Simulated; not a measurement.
# The hydrogen on a lattice site H_F in ZnF2 (P4_2/mnm) at charge 0

How does the lattice of ZnF2 (P4_2/mnm) respond to H_F at charge 0, and which states lie at the filling edge? The model is a cell of 72 host atoms with 1 F taken out and 1 H put in.

Method: plane-wave PAW DFT, PBEsol; relaxation and single points of a defect supercell.

## 1. The structure

The cell holds 72 atoms: 24 Zn, 47 F and 1 H. Its edges and angles: a = 9.434 Å, b = 9.434 Å, c = 9.386 Å, α = 90.0°, β = 90.0°, γ = 90.0°. It derives from ZnF2 (space group P4_2/mnm). Nearest the centre at fractional (0.402, 0.598, 0.500): H28 at 0.00 Å, Zn25 at 2.03 Å, Zn68 at 2.04 Å, Zn62 at 2.04 Å, F48 at 2.62 Å, F15 at 2.88 Å, F29 at 2.88 Å, F35 at 2.88 Å.

Coordinates:

```xyz
72
Lattice="9.4344 0.0000 0.0000 0.0000 9.4344 0.0000 0.0000 0.0000 9.3858" Properties=species:S:1:pos:R:3 pbc="T T T"
Zn    2.3586    2.3586    1.5643
Zn    0.0000    0.0000    0.0000
F     3.2839    3.2839    0.0000
F     3.7919    0.9253    1.5643
F     1.4333    1.4333    0.0000
F     0.9253    3.7919    1.5643
Zn    2.3586    2.3586    4.6929
Zn    0.0000    0.0000    3.1286
F     3.2839    3.2839    3.1286
F     3.7919    0.9253    4.6929
F     1.4333    1.4333    3.1286
F     0.9253    3.7919    4.6929
Zn    2.3586    2.3586    7.8215
Zn    0.0000    0.0000    6.2572
F     3.2839    3.2839    6.2572
F     3.7919    0.9253    7.8215
F     1.4333    1.4333    6.2572
F     0.9253    3.7919    7.8215
Zn    2.3586    7.0758    1.5643
Zn    0.0000    4.7172    0.0000
F     3.2839    8.0011    0.0000
F     3.7919    5.6425    1.5643
F     1.4333    6.1504    0.0000
F     0.9253    8.5090    1.5643
Zn    2.3586    7.0758    4.6929
Zn    0.0000    4.7172    3.1286
F     3.2839    8.0011    3.1286
H     3.7919    5.6425    4.6929
F     1.4333    6.1504    3.1286
F     0.9253    8.5090    4.6929
Zn    2.3586    7.0758    7.8215
Zn    0.0000    4.7172    6.2572
F     3.2839    8.0011    6.2572
F     3.7919    5.6425    7.8215
F     1.4333    6.1504    6.2572
F     0.9253    8.5090    7.8215
Zn    7.0758    2.3586    1.5643
Zn    4.7172    0.0000    0.0000
F     8.0011    3.2839    0.0000
F     8.5090    0.9253    1.5643
F     6.1504    1.4333    0.0000
F     5.6425    3.7919    1.5643
Zn    7.0758    2.3586    4.6929
Zn    4.7172    0.0000    3.1286
F     8.0011    3.2839    3.1286
F     8.5090    0.9253    4.6929
F     6.1504    1.4333    3.1286
F     5.6425    3.7919    4.6929
Zn    7.0758    2.3586    7.8215
Zn    4.7172    0.0000    6.2572
F     8.0011    3.2839    6.2572
F     8.5090    0.9253    7.8215
F     6.1504    1.4333    6.2572
F     5.6425    3.7919    7.8215
Zn    7.0758    7.0758    1.5643
Zn    4.7172    4.7172    0.0000
F     8.0011    8.0011    0.0000
F     8.5090    5.6425    1.5643
F     6.1504    6.1504    0.0000
F     5.6425    8.5090    1.5643
Zn    7.0758    7.0758    4.6929
Zn    4.7172    4.7172    3.1286
F     8.0011    8.0011    3.1286
F     8.5090    5.6425    4.6929
F     6.1504    6.1504    3.1286
F     5.6425    8.5090    4.6929
Zn    7.0758    7.0758    7.8215
Zn    4.7172    4.7172    6.2572
F     8.0011    8.0011    6.2572
F     8.5090    5.6425    7.8215
F     6.1504    6.1504    6.2572
F     5.6425    8.5090    7.8215
```

Known beforehand: the electronic dielectric constant, (2.57, 2.57, 2.68), and the static one, (8.79, 8.79, 6.75), from a response run on this crystal (DFPT, PBEsol) at that run's own cell.

The cell's shortest repeat is 9.4 Å.

## 2. Relaxing the atoms, PBEsol

Random displacements of about 0.05 Å break the site symmetry at the start, so that the relaxation can reach a distorted minimum if there is one. Forces are taken at one point at (¼, ¼, ¼).

Input file q0.relax/input.yaml:

```yaml
crystal:
  lattice:
    - [4.71719313, 0.0, 0.0]
    - [0.0, 4.71719313, 0.0]
    - [0.0, 0.0, 3.12859684]
  atoms:
    - { symbol: Zn, position: [0.5, 0.5, 0.5] }
    - { symbol: Zn, position: [0.0, 0.0, 0.0] }
    - { symbol: F, position: [0.69616388, 0.69616388, 0.0] }
    - { symbol: F, position: [0.80383612, 0.19616388, 0.5] }
    - { symbol: F, position: [0.30383612, 0.30383612, 0.0] }
    - { symbol: F, position: [0.19616388, 0.80383612, 0.5] }
  supercell: [2, 2, 3]
  defects: [{ substitution: { at: 27, symbol: H } }]
basis:
  ecutwfc: 420
  xc_grid: 2
hamiltonian:
  xc: pbesol
kpoints:
  mp_grid: { grid: [1, 1, 1], shift: [0.25, 0.25, 0.25] }
scf:
  occupations: { method: fixed }
  max_iter: 100
output:
  forces: true
  charged_corrections: { epsilon: [2.57, 2.57, 2.68], static_epsilon: [8.79, 8.79, 6.75] }
relax:
  f_tol: 0.02
  max_steps: 80
  random_displacement: { amplitude: 0.05, seed: 1963 }
checkpoint:
  write: "../q0.relax.run"
  compress: false
  write_wavefunctions: true
  write_every: 100000
```

Run with:

```
$ dft run input.yaml --threads 4 --pin off --max-ram 7536MiB --backend cpu --events-out ev --progress --plain --runs-dir out
```

Numbers of over 12 decimals in the logs are rounded to 6 here.

What it wrote:

```text
[... repeated set-up lines and file paths are left out, and long positions are rounded to six places ...]
Engine: dft, aarch64-unknown-linux-gnu
Pseudopotentials: kind: paw
Pseudopotential: Zn, paw, valence charge 12, recommended cutoff 420 eV (normal), Zn.paw
Pseudopotential: F, paw, valence charge 7, recommended cutoff 420 eV (normal), F.paw
Pseudopotential: H, paw, valence charge 1, recommended cutoff 420 eV (normal), H.paw
Functional definition: PBEsol
  exchange = pbesol_x
  correlation = pbesol_c
Crystal: 72 atoms, lattice volume = 835.407 Å³
Basis set: ecut = 420 eV, 16327 PW (Γ), exchange–correlation on 128×128×128 points (8 copies of the dense FFT grid, shifted against one another)
Bands: 381, of which v1, the nominal top of the filled ones, is band 309 counted from 1 (308 counted from 0)
Symmetry: 1 space group operations
k-points: 1
Non-local potential: Zn, projectors of the file, l = 0: 2, l = 1: 2, l = 2: 3, l = 3: 1
Non-local potential: F, projectors of the file, l = 0: 2, l = 1: 2, l = 2: 1
Non-local potential: H, projectors of the file, l = 0: 2, l = 1: 1
PAW form: soft (Blöchl's): semilocal exchange-correlation on the pseudo side does not see the compensation charge
PAW frozen core: Zn, regenerated for the run's functional, and the local potential with it (the file was generated under x = pbe(κ = 0.804, μ = 0.219515), c = pbe(β = 0.066725))
PAW frozen core: F, regenerated for the run's functional, and the local potential with it (the file was generated under x = pbe(κ = 0.804, μ = 0.219515), c = pbe(β = 0.066725))
PAW one-centre angular grid: Zn, 590 points (default); XC on 64 Gauss nodes
PAW one-centre angular grid: F, 110 points (default); XC on 64 Gauss nodes
PAW one-centre angular grid: H, 110 points (default); XC on 64 Gauss nodes
Initial density: superposition of atomic densities (neutral atoms: chi_scale 0, normalization atom), corrected by the library's trained network
Initial wavefunctions: pseudopotential atomic-orbital guess
Functional: x = pbesol(κ = 0.804, μ = 0.123457), c = pbesol(β = 0.046)
SCF iter   1: F=—  HF=-116407.559412 eV  |F-HF|=—  |Δ(HF+E_count)|=         —  Δρ=1.62e-2  dr2=1.33e0  ethr=1.77e-3  ⟨swp⟩=5.0  Hψ=1227  notcnv=0  defer=70
preconditioner: auto → Resta (q_TF=auto, 2.595 Å⁻¹)  ε∞=5.1  [insulator: Δε(μ)=3.022 eV  Ē_g=15.864 eV  n_scr=250 (ndim 8)  ℏωp=31.9 eV  f_vac=0.121  ε∞_Penn≈5.1]
SCF iter   2: F=—  HF=-116407.158515 eV  |F-HF|=—  |Δ(HF+E_count)|=   4.01e-1  Δρ=2.28e-3  dr2=2.36e-2  ethr=2.15e-4  ⟨swp⟩=2.0  Hψ=670  notcnv=0  defer=70
SCF iter   3: F=—  HF=-116407.157972 eV  |F-HF|=—  |Δ(HF+E_count)|=   5.43e-4  Δρ=1.23e-3  dr2=8.98e-3  ethr=3.81e-6  ⟨swp⟩=2.0  Hψ=316  notcnv=0  defer=70
SCF iter   4: F=—  HF=-116407.159637 eV  |F-HF|=—  |Δ(HF+E_count)|=   1.66e-3  Δρ=2.63e-4  dr2=3.29e-4  ethr=1.45e-6  ⟨swp⟩=2.0  Hψ=509  notcnv=0  defer=70
SCF iter   5: F=—  HF=-116407.159647 eV  |F-HF|=—  |Δ(HF+E_count)|=   1.01e-5  Δρ=1.13e-4  dr2=9.58e-5  ethr=5.33e-8  ⟨swp⟩=2.0  Hψ=621  notcnv=0  defer=70
SCF iter   6: F=—  HF=-116407.159686 eV  |F-HF|=—  |Δ(HF+E_count)|=   3.94e-5  Δρ=7.19e-5  dr2=3.26e-5  ethr=1.55e-8  ⟨swp⟩=2.0  Hψ=572  notcnv=0  defer=70
SCF iter   7: F=-116407.159695 eV  HF=-116407.159695 eV  |F-HF|=2.40e-7  |Δ(HF+E_count)|=   9.49e-6  Δρ=1.93e-5  dr2=3.23e-6  ethr=1.62e-9  ⟨swp⟩=2.0  Hψ=1195  notcnv=0
SCF 1 converged in 7 iterations: F = -116407.159695 eV  dr2 = 3.23e-6
  greatest PAW one-centre occupation: 0.995 electrons in one spin orbital (limit 2), on the Zn atom at site 31 (counted from 0), in its partial waves of l = 2
relax step   1: F+E_penalty+E_count = -116407.15969523 eV  Δ(F+E_penalty+E_count) = +0.000e0 eV  max|allowed force component| = 8.314e-1 eV/Å  Δτ_max = 0.0000 Å  (7 SCF iters, dr2 threshold 1.00e-5 eV, accepted)
[... the SCF cycles and remarks between the steps are left out from here to the last step ...]
relax step   2: F+E_penalty+E_count = -116407.65200361 eV  Δ(F+E_penalty+E_count) = -4.923e-1 eV  max|allowed force component| = 5.816e-1 eV/Å  Δτ_max = 0.0782 Å  (6 SCF iters, dr2 threshold 4.32e-5 eV, accepted)
relax step   3: F+E_penalty+E_count = -116407.96674031 eV  Δ(F+E_penalty+E_count) = -3.147e-1 eV  max|allowed force component| = 1.648e-1 eV/Å  Δτ_max = 0.0896 Å  (7 SCF iters, dr2 threshold 2.11e-5 eV, accepted)
relax step   4: F+E_penalty+E_count = -116407.99943345 eV  Δ(F+E_penalty+E_count) = -3.269e-2 eV  max|allowed force component| = 8.039e-2 eV/Å  Δτ_max = 0.0572 Å  (7 SCF iters, dr2 threshold 2.18e-6 eV, accepted)
relax step   5: F+E_penalty+E_count = -116408.01221225 eV  Δ(F+E_penalty+E_count) = -1.278e-2 eV  max|allowed force component| = 8.368e-3 eV/Å  Δτ_max = 0.0245 Å  (7 SCF iters, dr2 threshold 5.19e-7 eV, accepted)
iter 1 solved again at ethr=4.71e-11 eV; its pass at ethr=3.10e-3 eV (dr2=2.91e-7 eV) is discarded
SCF iter   1: F=—  HF=-116408.012052 eV  |F-HF|=—  |Δ(HF+E_count)|=         —  Δρ=4.70e-6  dr2=2.91e-7  ethr=4.71e-11  ⟨swp⟩=1.0  Hψ=947  notcnv=0  defer=68
SCF iter   2: F=—  HF=-116408.012212 eV  |F-HF|=—  |Δ(HF+E_count)|=   1.60e-4  Δρ=2.85e-6  dr2=1.50e-7  ethr=4.71e-11  ⟨swp⟩=2.0  Hψ=622  notcnv=0  defer=68
SCF iter   3: F=-116408.012212 eV  HF=-116408.012212 eV  |F-HF|=2.35e-8  |Δ(HF+E_count)|=   3.62e-8  Δρ=2.29e-6  dr2=3.93e-8  ethr=1.62e-11  ⟨swp⟩=3.0  Hψ=956  notcnv=0
SCF 6 converged in 3 iterations: F = -116408.012212 eV  dr2 = 3.93e-8
relax step   6: F+E_penalty+E_count = -116408.01221230 eV  Δ(F+E_penalty+E_count) = -5.405e-8 eV  max|allowed force component| = 8.383e-3 eV/Å  Δτ_max = 0.0000 Å  (3 SCF iters, accepted)
NSCF: frozen V_eff on 1 k-points
the band table was solved once a step of the walk had ended and its energy, with any forces and stress, was formed, with the checks that follow a solve (1463 applications of the Hamiltonian). They found nothing against the state; [...]
SCF converged after 3 iterations
Free energy (F): -116408.012212 eV
Harris-Foulkes:  -116408.012212 eV  (|F-HF|=2.35e-8)
Internal energy: -116408.012212 eV  (E = F + TS)
E sigma→0 (E₀):  -116408.012212 eV
Fermi energy:    3.966193 eV
--- Per-component energies (eV) ---
  E_band       = -1340.736550
  E_kinetic    = 12822.923092
  E_local      = -69033.760112  (includes V_loc(G=0)·N_el)
  E_nonlocal   = 18490.118208
  E_hartree    = 27657.775537
  E_xc         = -6894.652818
  E_vxc        = -5956.784009  (∫ρ·V_xc dr)
  E_paw        = -52307.305895  (= ΣΔE_a)
  E_vpaw       = -12978.876600  (= ΣTr[D̂ρ^β])
  E_aug_tail   = 0.084945  (compensation charges beyond the density's cutoff)
  E_ewald      = -47164.326491
  E_core_change = 21.131322  (= ΣΔE_core)
  E_smearing   = -0.000000  (= −TS)
  E_closure    = 0.000000  (closes the sum)
  Σ components = -116408.012212   (vs F -116408.012212, Δ=0.00e0)
--- Forces (eV/Å), atoms counted from 1 ---
  atom   1  Zn    -0.00115775    -0.00487893     0.00239274
  atom   2  Zn    -0.00364155     0.00135516    -0.00041732
  [... 6 atoms left out ...]
  atom   9  F     -0.00127428     0.00112302     0.00036062
  [... 5 atoms left out ...]
  atom  15  F     -0.00134417     0.00106565     0.00123232
  [... 9 atoms left out ...]
  atom  25  Zn     0.00467507    -0.00514283    -0.00071191
  [... 2 atoms left out ...]
  atom  28  H     -0.00470040     0.00172566    -0.00013735
  atom  29  F     -0.00099558    -0.00222328    -0.00141937
  [... 5 atoms left out ...]
  atom  35  F     -0.00073747    -0.00059480     0.00349849
  [... 12 atoms left out ...]
  atom  48  F     -0.00366250     0.00217318     0.00317905
  [... 13 atoms left out ...]
  atom  62  Zn    -0.00205214    -0.00028702    -0.00127715
  [... 5 atoms left out ...]
  atom  68  Zn     0.00360303    -0.00146827     0.00401912
  [... 2 atoms left out ...]
  atom  71  F     -0.00193504    -0.00074760     0.00318659
  [... 1 atom left out ...]
  max |Σ_I F_I| component: 5.21e-5 eV/Å
--- Band table (eV) ---
  k-point 0: bands = ["-18.1382", "-17.9957", "-17.9794", "-17.9607", [... 373 left out ...] "17.0323", "17.0656", "17.0746", "17.1016"]
--- Relaxed structure (6 steps of the walk, 6 accepted, 0 SCFs on fresh bases) ---
  F+E_penalty+E_count = -116408.01221230 eV   max|allowed force component| = 8.383e-3 eV/Å
  atoms:
    - { symbol: Zn, position: [0.249894, 0.251250, 0.166825] }
    - { symbol: Zn, position: [-0.002134, 0.002375, 0.000182] }
    [... 6 atoms left out ...]
    - { symbol: F, position: [0.345381, 0.351198, 0.334967] }
    [... 5 atoms left out ...]
    - { symbol: F, position: [0.345339, 0.351177, 0.665133] }
    [... 9 atoms left out ...]
    - { symbol: Zn, position: [0.262125, 0.738065, 0.500204] }
    [... 2 atoms left out ...]
    - { symbol: H, position: [0.404086, 0.596301, 0.500134] }
    - { symbol: F, position: [0.155320, 0.648854, 0.334474] }
    [... 5 atoms left out ...]
    - { symbol: F, position: [0.155468, 0.648737, 0.665885] }
    [... 12 atoms left out ...]
    - { symbol: F, position: [0.597903, 0.402382, 0.499985] }
    [... 13 atoms left out ...]
    - { symbol: Zn, position: [0.491740, 0.508549, 0.342091] }
    [... 5 atoms left out ...]
    - { symbol: Zn, position: [0.491430, 0.508802, 0.657730] }
    [... 2 atoms left out ...]
    - { symbol: F, position: [0.649012, 0.654980, 0.665214] }
    [... 1 atom left out ...]
```

The job ended after 1.7 min (4 threads of Arm Neoverse V2, shared host; peak memory 2.1 GiB; 6.5 min of CPU time).

The steps of the relaxation:

```csv
step,energy less that of the first step (eV),largest force component (eV/Å)
1,0.0000,0.8314
2,-0.4923,0.5816
3,-0.8070,0.1648
4,-0.8397,0.0804
5,-0.8525,0.0084
6,-0.8525,0.0084
```

The atoms that moved most (Å, from the sites as typed, ahead of the random displacement, the mean shift of all atoms taken out):

```csv
atom,dx,dy,dz,length
Zn25,0.116,-0.116,0.001,0.164
Zn68,-0.079,0.080,-0.085,0.141
Zn62,-0.077,0.078,0.081,0.136
F30,0.050,-0.049,0.001,0.070
F54,-0.028,0.027,-0.055,0.068
F42,-0.026,0.027,0.053,0.065
F35,0.035,-0.033,-0.009,0.049
F27,0.032,-0.036,0.008,0.048
```

The largest force component ends at 0.0084 eV/Å, within the tolerance of 0.02 eV/Å. The energy fell by 0.85 eV, counted from the randomly displaced start.

Neighbours of H28 at the end:

```csv
atom,distance (Å)
Zn68,1.884
Zn62,1.889
Zn25,1.893
F48,2.587
F65,2.836
F71,2.837
F15,2.838
F9,2.839
F27,2.856
F33,2.858
F35,2.858
F29,2.859
```

(Continued in part 2 of 2.)

[Logs are printed without paths, hosts, clocks, repeated set-up lines and the standing remarks that a program may print on its own settings, such as how far it seeks lower states.]

[Hosts, paths, dates, database ids (printed as entryN), source tags and the programs' standing remarks are cut or masked in the printed files.]

[A defect's name tells the site on which it was built; relaxed atoms can leave that site.]

[For some hosts the program warned that the k-mesh of the response run may be too coarse for force constants and the static dielectric constant; such warnings are not shown here.]
